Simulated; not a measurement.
**F_i (6-fold void) in CsCaF3 (Pm-3m), charge +1**

Aim: the structure, spin and electronic states of F_i (6-fold void) in CsCaF3 (Pm-3m) with charge +1. The model is a cell of 60 host atoms with 1 F put in.

Main program and level: unnamed code; plane-wave PAW DFT, PBEsol; relaxation and single points of a defect supercell at fixed charge in a uniform background.

### Step 1. The structure

The cell holds 61 atoms: 12 Cs, 12 Ca and 37 F. Cell: a = 10.048 Å, b = 12.710 Å, c = 8.987 Å, α = 90.0°, β = 90.0°, γ = 108.4°. It derives from CsCaF3 (space group Pm-3m). Nearest the centre at fractional (0.667, 0.667, 0.250): F61 at 0.00 Å, F39 at 2.25 Å, F42 at 2.25 Å, Cs33 at 2.25 Å, Cs48 at 2.25 Å, F41 at 2.25 Å, F38 at 2.25 Å, Ca36 at 3.18 Å. The cell carries charge +1.

Coordinates:

```xyz
61
Lattice="8.9875 4.4937 0.0000 -8.9875 8.9875 0.0000 0.0000 0.0000 8.9875" Properties=species:S:1:pos:R:3 pbc="T T T"
Cs    0.0000    0.0000    0.0000
Cs    0.0000    4.4937    0.0000
Cs    4.4937    4.4937    0.0000
Ca   -2.2469    2.2469    2.2469
Ca    2.2469    2.2469    2.2469
Ca    2.2469    6.7406    2.2469
F     0.0000    2.2469    2.2469
F     4.4937    2.2469    2.2469
F     4.4937    6.7406    2.2469
F    -2.2469    4.4937    2.2469
F     2.2469    4.4937    2.2469
F     6.7406    4.4937    2.2469
F    -2.2469    2.2469    0.0000
F     2.2469    2.2469    0.0000
F     2.2469    6.7406    0.0000
Cs    0.0000    0.0000    4.4937
Cs    0.0000    4.4937    4.4937
Cs    4.4937    4.4937    4.4937
Ca   -2.2469    2.2469    6.7406
Ca    2.2469    2.2469    6.7406
Ca    2.2469    6.7406    6.7406
F     0.0000    2.2469    6.7406
F     4.4937    2.2469    6.7406
F     4.4937    6.7406    6.7406
F    -2.2469    4.4937    6.7406
F     2.2469    4.4937    6.7406
F     6.7406    4.4937    6.7406
F    -2.2469    2.2469    4.4937
F     2.2469    2.2469    4.4937
F     2.2469    6.7406    4.4937
Cs   -4.4937    4.4937    0.0000
Cs   -4.4937    8.9875    0.0000
Cs    0.0000    8.9875    0.0000
Ca   -6.7406    6.7406    2.2469
Ca   -2.2469    6.7406    2.2469
Ca   -2.2469   11.2343    2.2469
F    -4.4937    6.7406    2.2469
F     0.0000    6.7406    2.2469
F     0.0000   11.2343    2.2469
F    -6.7406    8.9875    2.2469
F    -2.2469    8.9875    2.2469
F     2.2469    8.9875    2.2469
F    -6.7406    6.7406    0.0000
F    -2.2469    6.7406    0.0000
F    -2.2469   11.2343    0.0000
Cs   -4.4937    4.4937    4.4937
Cs   -4.4937    8.9875    4.4937
Cs    0.0000    8.9875    4.4937
Ca   -6.7406    6.7406    6.7406
Ca   -2.2469    6.7406    6.7406
Ca   -2.2469   11.2343    6.7406
F    -4.4937    6.7406    6.7406
F     0.0000    6.7406    6.7406
F     0.0000   11.2343    6.7406
F    -6.7406    8.9875    6.7406
F    -2.2469    8.9875    6.7406
F     2.2469    8.9875    6.7406
F    -6.7406    6.7406    4.4937
F    -2.2469    6.7406    4.4937
F    -2.2469   11.2343    4.4937
F     0.0000    8.9875    2.2469
```

The host's dielectric constants go in as inputs: 2.41 for the electrons alone, 9.75 with the ions, from a response run on this crystal (DFPT, PBEsol) at that run's own cell.

The cell's shortest repeat is 9.0 Å.

Spin is on, and the cell's moment is fixed at 2 μB.

### Step 2. Geometry, PBEsol

Each atom starts 0.05 Å or so off its site in a random direction: a symmetric start keeps its symmetry, and would miss off-centre moves and Jahn–Teller distortions. Forces are taken at one point at (¼, ¼, ¼). The cell holds 1 electron fewer than the neutral one, with a uniform background that keeps it neutral on the whole. The moment is locked at 2 μB to get this spin state; other moments, where tried, are runs of their own.

Contents of qp1_M2.relax/input.yaml:

```yaml
crystal:
  lattice:
    - [8.98746522, 4.49373261, 0.0]
    - [-4.49373261, 4.49373261, 0.0]
    - [0.0, 0.0, 4.49373261]
  atoms:
    - { symbol: Cs, position: [0.0, 0.0, 0.0] }
    - { symbol: Cs, position: [0.33333333, 0.66666667, 0.0] }
    - { symbol: Cs, position: [0.66666667, 0.33333333, 0.0] }
    - { symbol: Ca, position: [0.0, 0.5, 0.5] }
    - { symbol: Ca, position: [0.33333333, 0.16666667, 0.5] }
    - { symbol: Ca, position: [0.66666667, 0.83333333, 0.5] }
    - { symbol: F, position: [0.16666667, 0.33333333, 0.5] }
    - { symbol: F, position: [0.5, 0.0, 0.5] }
    - { symbol: F, position: [0.83333333, 0.66666667, 0.5] }
    - { symbol: F, position: [0.16666667, 0.83333333, 0.5] }
    - { symbol: F, position: [0.5, 0.5, 0.5] }
    - { symbol: F, position: [0.83333333, 0.16666667, 0.5] }
    - { symbol: F, position: [0.0, 0.5, 0.0] }
    - { symbol: F, position: [0.33333333, 0.16666667, 0.0] }
    - { symbol: F, position: [0.66666667, 0.83333333, 0.0] }
  supercell: [1, 2, 2]
  defects:
    - { interstitial: { symbol: F, position: [0.666667, 0.666667, 0.25] } }
total_charge: 1
basis:
  ecutwfc: 420
  xc_grid: 2
hamiltonian:
  xc: pbesol
kpoints:
  mp_grid: { grid: [1, 1, 1], shift: [0.25, 0.25, 0.25] }
magnetization:
  spin_polarized: true
  initial_magnetization: 2
  spin_locking: { lock_magnetization: hard }
scf:
  occupations: { method: fixed }
  max_iter: 60
output:
  forces: true
  charged_corrections: { epsilon: 2.41, static_epsilon: 9.75 }
relax:
  f_tol: 0.02
  max_steps: 80
  random_displacement: { amplitude: 0.05, seed: 2318 }
checkpoint:
  write: "../qp1_M2.relax.run"
  compress: false
  write_wavefunctions: true
  write_every: 100000
```

Launch:

```bash
$ dft run input.yaml --threads 4 --pin off --max-ram 7536MiB --backend cpu --events-out ev --progress --plain --runs-dir out
```

Numbers of over 12 decimals in the logs are rounded to 6 here.

Log:

```text
[... repeated set-up lines and file paths are left out, and long positions are rounded to six places ...]
Engine: dft, aarch64-unknown-linux-gnu
Pseudopotentials: kind: paw
Pseudopotential: Cs, paw, valence charge 9, recommended cutoff 420 eV (normal), Cs.paw
Pseudopotential: Ca, paw, valence charge 10, recommended cutoff 420 eV (normal), Ca.paw
Pseudopotential: F, paw, valence charge 7, recommended cutoff 420 eV (normal), F.paw
Functional definition: PBEsol
  exchange = pbesol_x
  correlation = pbesol_c
Crystal: 61 atoms, lattice volume = 1088.937 Å³
Basis set: ecut = 420 eV, 21293 PW (Γ), exchange–correlation on 144×180×128 points (8 copies of the dense FFT grid, shifted against one another)
Bands: 305, of which v1, the nominal top of the filled ones, is band 243 counted from 1 (242 counted from 0)
Symmetry: 1 space group operations
k-points: 1
Non-local potential: Cs, projectors of the file, l = 0: 3, l = 1: 2, l = 2: 2, l = 3: 2
Non-local potential: Ca, projectors of the file, l = 0: 3, l = 1: 2, l = 2: 2
Non-local potential: F, projectors of the file, l = 0: 2, l = 1: 2, l = 2: 1
PAW form: soft (Blöchl's): semilocal exchange-correlation on the pseudo side does not see the compensation charge
PAW frozen core: Cs, regenerated for the run's functional, and the local potential with it (the file was generated under x = pbe(κ = 0.804, μ = 0.219515), c = pbe(β = 0.066725))
PAW frozen core: Ca, regenerated for the run's functional, and the local potential with it (the file was generated under x = pbe(κ = 0.804, μ = 0.219515), c = pbe(β = 0.066725))
PAW frozen core: F, regenerated for the run's functional, and the local potential with it (the file was generated under x = pbe(κ = 0.804, μ = 0.219515), c = pbe(β = 0.066725))
PAW one-centre angular grid: Cs, 194 points (default); XC on 64 Gauss nodes
PAW one-centre angular grid: Ca, 110 points (default); XC on 64 Gauss nodes
PAW one-centre angular grid: F, 110 points (default); XC on 64 Gauss nodes
Initial density: superposition of atomic densities (chi_scale 0.1, normalization cell, long waves kept (reshape's long-wave potential 0.37 eV rms))
Starting moments: Σ|m| = 2 μB on 61 of 61 sites
Initial wavefunctions: pseudopotential atomic-orbital guess
Functional: x = pbesol(κ = 0.804, μ = 0.123457), c = pbesol(β = 0.046)
SCF iter   1: F=—  HF=-118363.279761 eV  |F-HF|=—  |Δ(HF+E_count)|=         —  Δρ=1.02e-1 (↑1.02e-1 ↓9.71e-2)  dr2=4.72e2  dr2_m=2.94e-1  M=2.000 μB ∫|m|=2.077 μB  β_m=0.30  ethr=3.10e-3  ⟨swp⟩=20.5  Hψ=4164  notcnv=0  defer=120
preconditioner: auto → Resta (q_TF=auto, 2.385 Å⁻¹)  ε∞=5.6  [insulator: Δε(μ)=0.004 eV  Ē_g=8.989 eV  n_scr=252 (ndim 8)  ℏωp=19.2 eV  f_vac=0.000  ε∞_Penn≈5.6]
spin=Collinear: Resta preconditioning applied to the charge; magnetization (m = ρ↑ − ρ↓) channel mixes plain (no charge-response kernel on spin).
SCF iter   2: F=—  HF=-118288.311407 eV  |F-HF|=—  |Δ(HF+E_count)|=    7.50e1  Δρ=3.81e-2 (↑2.79e-2 ↓3.81e-2)  dr2=5.11e1  dr2_m=1.29e0  M=2.000 μB ∫|m|=2.078 μB  β_m=0.32  ethr=3.10e-3  ⟨swp⟩=7.5  Hψ=2492  notcnv=0  defer=122
SCF iter   3: F=—  HF=-118281.836285 eV  |F-HF|=—  |Δ(HF+E_count)|=    6.48e0  Δρ=2.76e-2 (↑1.54e-2 ↓2.76e-2)  dr2=1.98e1  dr2_m=2.02e0  M=2.000 μB ∫|m|=2.206 μB  β_m=0.34  ethr=3.10e-3  ⟨swp⟩=5.5  Hψ=1260  notcnv=0  defer=118
SCF iter   4: F=—  HF=-118278.747259 eV  |F-HF|=—  |Δ(HF+E_count)|=    3.09e0  Δρ=2.28e-2 (↑1.06e-2 ↓2.28e-2)  dr2=9.83e0  dr2_m=1.36e0  M=2.000 μB ∫|m|=2.183 μB  β_m=0.52  ethr=3.10e-3  ⟨swp⟩=5.0  Hψ=1144  notcnv=0  defer=120
SCF iter   5: F=—  HF=-118278.325315 eV  |F-HF|=—  |Δ(HF+E_count)|=   4.22e-1  Δρ=4.22e-2 (↑7.47e-3 ↓4.22e-2)  dr2=2.85e1  dr2_m=3.56e0  M=2.000 μB ∫|m|=2.246 μB  β_m=0.31  ethr=2.02e-3  ⟨swp⟩=4.5  Hψ=1099  notcnv=0  defer=120  recentre
SCF iter   6: F=—  HF=-118277.079078 eV  |F-HF|=—  |Δ(HF+E_count)|=    1.25e0  Δρ=2.30e-2 (↑5.35e-3 ↓2.30e-2)  dr2=6.81e0  dr2_m=1.15e0  M=2.000 μB ∫|m|=2.163 μB  β_m=0.34  ethr=2.02e-3  ⟨swp⟩=2.0  Hψ=1120  notcnv=0  defer=120
SCF iter   7: F=—  HF=-118276.776399 eV  |F-HF|=—  |Δ(HF+E_count)|=   3.03e-1  Δρ=1.23e-2 (↑4.06e-3 ↓1.23e-2)  dr2=2.31e0  dr2_m=2.78e-1  M=2.000 μB ∫|m|=2.166 μB  β_m=0.30  ethr=1.40e-3  ⟨swp⟩=2.5  Hψ=1039  notcnv=0  defer=120
SCF iter   8: F=—  HF=-118276.545537 eV  |F-HF|=—  |Δ(HF+E_count)|=   2.31e-1  Δρ=8.11e-3 (↑2.78e-3 ↓8.11e-3)  dr2=9.36e-1  dr2_m=1.49e-1  M=2.000 μB ∫|m|=2.164 μB  β_m=0.45  ethr=4.76e-4  ⟨swp⟩=2.5  Hψ=917  notcnv=0  defer=120
SCF iter   9: F=—  HF=-118276.570656 eV  |F-HF|=—  |Δ(HF+E_count)|=   2.51e-2  Δρ=1.67e-2 (↑1.68e-3 ↓1.67e-2)  dr2=2.41e0  dr2_m=6.73e-1  M=2.000 μB ∫|m|=2.185 μB  β_m=0.53  ethr=1.93e-4  ⟨swp⟩=3.0  Hψ=840  notcnv=0  defer=120  recentre
SCF iter  10: F=—  HF=-118276.566526 eV  |F-HF|=—  |Δ(HF+E_count)|=   4.13e-3  Δρ=1.69e-2 (↑1.36e-3 ↓1.69e-2)  dr2=4.65e0  dr2_m=7.17e-1  M=2.000 μB ∫|m|=2.226 μB  β_m=0.41  ethr=1.93e-4  ⟨swp⟩=2.5  Hψ=1039  notcnv=0  defer=120
SCF iter  11: F=—  HF=-118276.689781 eV  |F-HF|=—  |Δ(HF+E_count)|=   1.23e-1  Δρ=1.42e-2 (↑2.04e-3 ↓1.42e-2)  dr2=2.10e0  dr2_m=4.52e-1  M=2.000 μB ∫|m|=2.187 μB  β_m=0.36  ethr=1.93e-4  ⟨swp⟩=3.5  Hψ=1029  notcnv=0  defer=120
SCF iter  12: F=—  HF=-118276.601228 eV  |F-HF|=—  |Δ(HF+E_count)|=   8.86e-2  Δρ=1.24e-2 (↑9.07e-4 ↓1.24e-2)  dr2=1.41e0  dr2_m=3.69e-1  M=2.000 μB ∫|m|=2.185 μB  β_m=0.31  ethr=1.93e-4  ⟨swp⟩=2.5  Hψ=1035  notcnv=0  defer=120
SCF iter  13: F=—  HF=-118276.537357 eV  |F-HF|=—  |Δ(HF+E_count)|=   6.39e-2  Δρ=1.05e-2 (↑5.88e-4 ↓1.05e-2)  dr2=9.91e-1  dr2_m=2.68e-1  M=2.000 μB ∫|m|=2.174 μB  β_m=0.66  ethr=1.93e-4  ⟨swp⟩=1.5  Hψ=498  notcnv=0  defer=120
SCF iter  14: F=—  HF=-118276.594522 eV  |F-HF|=—  |Δ(HF+E_count)|=   5.72e-2  Δρ=1.46e-2 (↑7.08e-4 ↓1.46e-2)  dr2=1.98e0  dr2_m=5.16e-1  M=2.000 μB ∫|m|=2.183 μB  β_m=0.42  ethr=1.93e-4  ⟨swp⟩=2.5  Hψ=734  notcnv=0  defer=120
SCF iter  15: F=—  HF=-118276.540346 eV  |F-HF|=—  |Δ(HF+E_count)|=   5.42e-2  Δρ=1.29e-2 (↑3.99e-4 ↓1.29e-2)  dr2=1.44e0  dr2_m=4.14e-1  M=2.000 μB ∫|m|=2.178 μB  β_m=0.71  ethr=1.93e-4  ⟨swp⟩=1.5  Hψ=654  notcnv=0  defer=120
SCF iter  16: F=—  HF=-118276.521515 eV  |F-HF|=—  |Δ(HF+E_count)|=   1.88e-2  Δρ=8.13e-3 (↑2.79e-4 ↓8.13e-3)  dr2=5.15e-1  dr2_m=1.64e-1  M=2.000 μB ∫|m|=2.149 μB  β_m=0.39  ethr=1.93e-4  ⟨swp⟩=1.5  Hψ=498  notcnv=0  defer=118
SCF iter  17: F=—  HF=-118276.524542 eV  |F-HF|=—  |Δ(HF+E_count)|=   3.03e-3  Δρ=9.60e-3 (↑3.11e-4 ↓9.60e-3)  dr2=8.33e-1  dr2_m=2.27e-1  M=2.000 μB ∫|m|=2.168 μB  β_m=0.40  ethr=1.06e-4  ⟨swp⟩=2.0  Hψ=499  notcnv=0  defer=119
[...]
SCF iter   3: F=—  HF=-118278.029238 eV  |F-HF|=—  |Δ(HF+E_count)|=   2.07e-3  Δρ=3.07e-3 (↑8.22e-4 ↓3.07e-3)  dr2=3.88e-2  dr2_m=2.64e-2  M=2.000 μB ∫|m|=2.158 μB  β_m=0.40  ethr=2.74e-5  ⟨swp⟩=2.5  Hψ=963  notcnv=0  defer=120
SCF iter   4: F=—  HF=-118278.041838 eV  |F-HF|=—  |Δ(HF+E_count)|=   1.26e-2  Δρ=2.06e-3 (↑4.92e-4 ↓2.06e-3)  dr2=3.90e-2  dr2_m=9.74e-3  M=2.000 μB ∫|m|=2.158 μB  β_m=0.30  ethr=7.98e-6  ⟨swp⟩=2.5  Hψ=963  notcnv=0  defer=120
SCF iter   5: F=—  HF=-118278.040896 eV  |F-HF|=—  |Δ(HF+E_count)|=   9.42e-4  Δρ=4.77e-4 (↑1.93e-4 ↓4.77e-4)  dr2=1.53e-3  dr2_m=6.42e-4  M=2.000 μB ∫|m|=2.158 μB  β_m=0.37  ethr=7.98e-6  ⟨swp⟩=2.0  Hψ=840  notcnv=0  defer=120
SCF iter   6: F=—  HF=-118278.041083 eV  |F-HF|=—  |Δ(HF+E_count)|=   1.86e-4  Δρ=1.88e-4 (↑9.04e-5 ↓1.88e-4)  dr2=2.60e-4  dr2_m=1.18e-4  M=2.000 μB ∫|m|=2.158 μB  β_m=0.46  ethr=3.15e-7  ⟨swp⟩=2.0  Hψ=886  notcnv=0  defer=118
SCF iter   7: F=—  HF=-118278.041122 eV  |F-HF|=—  |Δ(HF+E_count)|=   3.97e-5  Δρ=1.62e-4 (↑3.61e-5 ↓1.62e-4)  dr2=2.96e-4  dr2_m=6.18e-5  M=2.000 μB ∫|m|=2.158 μB  β_m=0.38  ethr=5.35e-8  ⟨swp⟩=2.0  Hψ=822  notcnv=0  defer=115
SCF iter   8: F=—  HF=-118278.041101 eV  |F-HF|=—  |Δ(HF+E_count)|=   2.14e-5  Δρ=5.61e-5 (↑1.86e-5 ↓5.61e-5)  dr2=3.52e-5  dr2_m=8.87e-6  M=2.000 μB ∫|m|=2.158 μB  β_m=0.50  ethr=5.35e-8  ⟨swp⟩=2.0  Hψ=790  notcnv=0  defer=115
SCF iter   9: F=—  HF=-118278.043141 eV  |F-HF|=—  |Δ(HF+E_count)|=   2.04e-3  Δρ=9.23e-6 (↑6.60e-6 ↓9.23e-6)  dr2=1.97e-6  dr2_m=1.18e-7  M=2.000 μB ∫|m|=2.158 μB  β_m=0.59  ethr=7.25e-9  ⟨swp⟩=2.0  Hψ=918  notcnv=0  defer=115
SCF iter  10: F=—  HF=-118278.043142 eV  |F-HF|=—  |Δ(HF+E_count)|=   5.43e-7  Δρ=4.97e-6 (↑3.53e-6 ↓4.97e-6)  dr2=5.28e-7  dr2_m=2.36e-8  M=2.000 μB ∫|m|=2.158 μB  β_m=0.57  ethr=4.05e-10  ⟨swp⟩=2.0  Hψ=1006  notcnv=0  defer=115
SCF iter  11: F=—  HF=-118278.043142 eV  |F-HF|=—  |Δ(HF+E_count)|=   1.25e-7  Δρ=6.13e-6 (↑1.72e-6 ↓6.13e-6)  dr2=5.36e-7  dr2_m=7.22e-8  M=2.000 μB ∫|m|=2.158 μB  β_m=0.48  ethr=1.09e-10  ⟨swp⟩=2.0  Hψ=957  notcnv=0  defer=115
iter 12 did not close the SCF: its close was put off for a magnetic moment that had not settled (scf_convergence_deferred on its scf_iter line)
SCF iter  12: F=-118278.043142 eV  HF=-118278.043142 eV  |F-HF|=4.61e-8  |Δ(HF+E_count)|=  5.97e-10  Δρ=2.75e-6 (↑7.71e-7 ↓2.75e-6)  dr2=8.45e-8  dr2_m=1.97e-8  M=2.000 μB ∫|m|=2.158 μB  β_m=0.45  ethr=2.06e-11  ⟨swp⟩=2.0  Hψ=1611  notcnv=0
SCF iter  13: F=-118278.043142 eV  HF=-118278.043142 eV  |F-HF|=6.69e-10  |Δ(HF+E_count)|=   5.05e-9  Δρ=9.23e-7 (↑3.60e-7 ↓9.23e-7)  dr2=1.20e-8  dr2_m=2.20e-9  M=2.000 μB ∫|m|=2.158 μB  ethr=1.74e-11  ⟨swp⟩=1.0  Hψ=1411  notcnv=0
SCF 8 converged in 13 iterations: F = -118278.043142 eV  dr2 = 1.20e-8
relax step   8: F+E_penalty+E_count = -118278.04314214 eV  Δ(F+E_penalty+E_count) = -2.250e-3 eV  max|allowed force component| = 1.999e-2 eV/Å  Δτ_max = 0.0436 Å  (13 SCF iters, accepted)
NSCF: frozen V_eff on 1 k-points
the band table was solved once a step of the walk had ended and its energy, with any forces and stress, was formed, with the checks that follow a solve (2732 applications of the Hamiltonian). They found nothing against the state; [...]
SCF converged after 13 iterations
Stability checked in part: among states of this total moment the steps that led to this state did not find it unstable. No probe was made; neither looks for a lower state of another moment (fixed_total_moment; see scf.lower_state_search)
Magnetization: 2.0000 μB (244.0000 up, 242.0000 down)
Absolute magnetization: 2.1593 μB (∫|ρ↑−ρ↓|, with the PAW one-centre terms)
Spin contamination: 0.0049 ħ² per cell (⟨S²⟩ above its minimum at these occupations)
Per-site moments (μB) at R_I (Å): [(0.00157796, 1.290502), (0.00164798, 1.289760), (0.000265578, 1.299304), [... 58 left out ...]
Free energy (F): -118278.043142 eV
Harris-Foulkes:  -118278.043142 eV  (|F-HF|=6.69e-10)
Internal energy: -118278.043142 eV  (E = F + TS)
E sigma→0 (E₀):  -118278.043142 eV
Fermi energy:    2.786498 (↑ 2.780058, ↓ 2.786498) eV
--- Per-component energies (eV) ---
  E_band       = -2987.238882
  E_kinetic    = 12695.836827
  E_local      = -34780.969376  (includes V_loc(G=0)·N_el)
  E_nonlocal   = 3877.824553
  E_hartree    = 13015.665840
  E_xc         = -6637.829561
  E_vxc        = -7344.250590  (∫ρ·V_xc dr)
  E_paw        = -77003.663503  (= ΣΔE_a)
  E_vpaw       = -3467.086381  (= ΣTr[D̂ρ^β])
  E_aug_tail   = 0.075128  (compensation charges beyond the density's cutoff)
  E_ewald      = -29449.708880
  E_core_change = 4.725830  (= ΣΔE_core)
  E_smearing   = -0.000000  (= −TS)
  E_closure    = -0.000000  (closes the sum)
  E_deformation_potential = 14.698981  (in the stress; not in F)
  Σ components = -118278.043142   (vs F -118278.043142, Δ=0.00e0)
--- Forces (eV/Å), atoms counted from 1 ---
  atom   1  Cs     0.00023383    -0.00116983     0.00117307
  atom   2  Cs    -0.00054731     0.00783200    -0.00039197
  [... 3 atoms left out ...]
  atom   6  Ca    -0.01062891     0.00758602    -0.00539430
  [... 26 atoms left out ...]
  atom  33  Cs    -0.00080480    -0.00638928     0.00533572
  atom  34  Ca     0.00074246    -0.01493303    -0.00473936
  [... 1 atom left out ...]
  atom  36  Ca    -0.01125906    -0.00310413    -0.00286983
  [... 1 atom left out ...]
  atom  38  F      0.00026981     0.00615891     0.00001146
  atom  39  F     -0.00157305     0.00368323     0.00154020
  [... 1 atom left out ...]
  atom  41  F     -0.00899348     0.00148254     0.00061956
  atom  42  F     -0.00825241     0.00361097     0.00106276
  [... 5 atoms left out ...]
  atom  48  Cs    -0.00174328    -0.00504374    -0.00485225
  [... 12 atoms left out ...]
  atom  61  F      0.00488491    -0.00810361     0.00101139
  max |Σ_I F_I| component: 1.92e-5 eV/Å
--- Charged-cell corrections in eV (Makov–Payne, q = +1.000 e, ε = 9.750) ---
  F (periodic)     = -118278.043142  (uncorrected; the corrections below are reported, never added to it)
  E_corr1          = +0.199289  (monopole, q²α_M/2εL)
  F Makov-Payne    = -118277.843853  (F + E_corr1; no measured alignment; for a localised charge, not one spread in a band: unchecked)
  no potential alignment in this run, which stands beside a crystal: run the host's input off dft write-host-input, and read the two finished runs by dft place-levels (neither reads a slab, a wire or a sheet, whose cell leaves a vacuum)
--- Band table (eV) ---
  k-point 0 ↑: bands = ["-32.7531", "-32.7491", "-32.7408", "-32.7256", [... 297 left out ...] "12.7121", "12.7385", "12.8003", "12.8347"]
  k-point 0 ↓: bands = ["-32.7547", "-32.7507", "-32.7423", "-32.7273", [... 297 left out ...] "12.7192", "12.7512", "12.8053", "12.8381"]
--- Relaxed structure (8 steps of the walk, 7 accepted, 0 SCFs on fresh bases) ---
  F+E_penalty+E_count = -118278.04314214 eV   max|allowed force component| = 1.999e-2 eV/Å
  atoms:
    - { symbol: Cs, position: [0.002967, 0.002899, -0.004079] }
    - { symbol: Cs, position: [0.331433, 0.330550, -0.004050] }
    [... 3 atoms left out ...]
    - { symbol: Ca, position: [0.667524, 0.411736, 0.249711] }
    [... 26 atoms left out ...]
    - { symbol: Cs, position: [0.667613, 0.667186, -0.045754] }
    - { symbol: Ca, position: [0.005987, 0.751914, 0.249620] }
    [... 1 atom left out ...]
    - { symbol: Ca, position: [0.667182, 0.921298, 0.249596] }
    [... 1 atom left out ...]
    - { symbol: F, position: [0.503325, 0.502124, 0.250005] }
    - { symbol: F, position: [0.830256, 0.830061, 0.249220] }
    [... 1 atom left out ...]
    - { symbol: F, position: [0.504071, 0.748264, 0.249642] }
    - { symbol: F, position: [0.831836, 0.584210, 0.249606] }
    [... 5 atoms left out ...]
    - { symbol: Cs, position: [0.667446, 0.666997, 0.545019] }
    [... 12 atoms left out ...]
    - { symbol: F, position: [0.667506, 0.665219, 0.249618] }
```

Run time: 6.3 min. Hardware: 4 threads of Arm Neoverse V2, shared host; peak memory 3.5 GiB.

The steps of the relaxation:

```
step  energy less that of the first step (eV)  largest force component (eV/Å)
   1                                   0.0000                          2.7019
   2                                  -1.0401                          1.5803
   3                                  -1.4359                          0.2233
   4                                  -1.4930                          0.1542
   5                                  -1.5222                          0.0620
   6                                  -1.5345                          0.0424
   7                                  -1.5126                          0.2452
   8                                  -1.5368                          0.0200
```

Relaxation step 7 was tried and not accepted.

The atoms that moved most (Å, from the sites as typed, ahead of the random displacement, the mean shift of all atoms taken out):

```
atom      dx      dy      dz  length
Cs33  -0.002   0.006  -0.408   0.408
Cs48  -0.002   0.003   0.408   0.408
 F54  -0.001   0.073  -0.001   0.073
 F56  -0.068   0.003   0.001   0.069
 F53   0.000  -0.068   0.001   0.068
 F57   0.068  -0.002   0.000   0.068
 Ca6   0.046  -0.044   0.001   0.064
Ca36  -0.043   0.041   0.000   0.059
```

The largest force component ends at 0.0200 eV/Å, within the tolerance of 0.02 eV/Å. The energy fell by 1.54 eV, counted from the randomly displaced start.

Neighbours of F61 at the end:

```
atom  distance (Å)
 F38         2.204
 F42         2.205
 F39         2.213
 F41         2.215
Cs33         2.655
Cs48         2.655
 Ca6         3.222
Ca34         3.227
Ca35         3.231
Ca36         3.256
```

[end of part 1 of 2]

[Logs are printed without paths, hosts, clocks, repeated set-up lines and the standing remarks that a program may print on its own settings, such as how far it seeks lower states.]

[Hosts, paths, dates, database ids (printed as entryN), source tags and the programs' standing remarks are cut or masked in the printed files.]

[A defect's name tells the site on which it was built; relaxed atoms can leave that site.]

[For some hosts the program warned that the k-mesh of the response run may be too coarse for force constants and the static dielectric constant; such warnings are not shown here.]
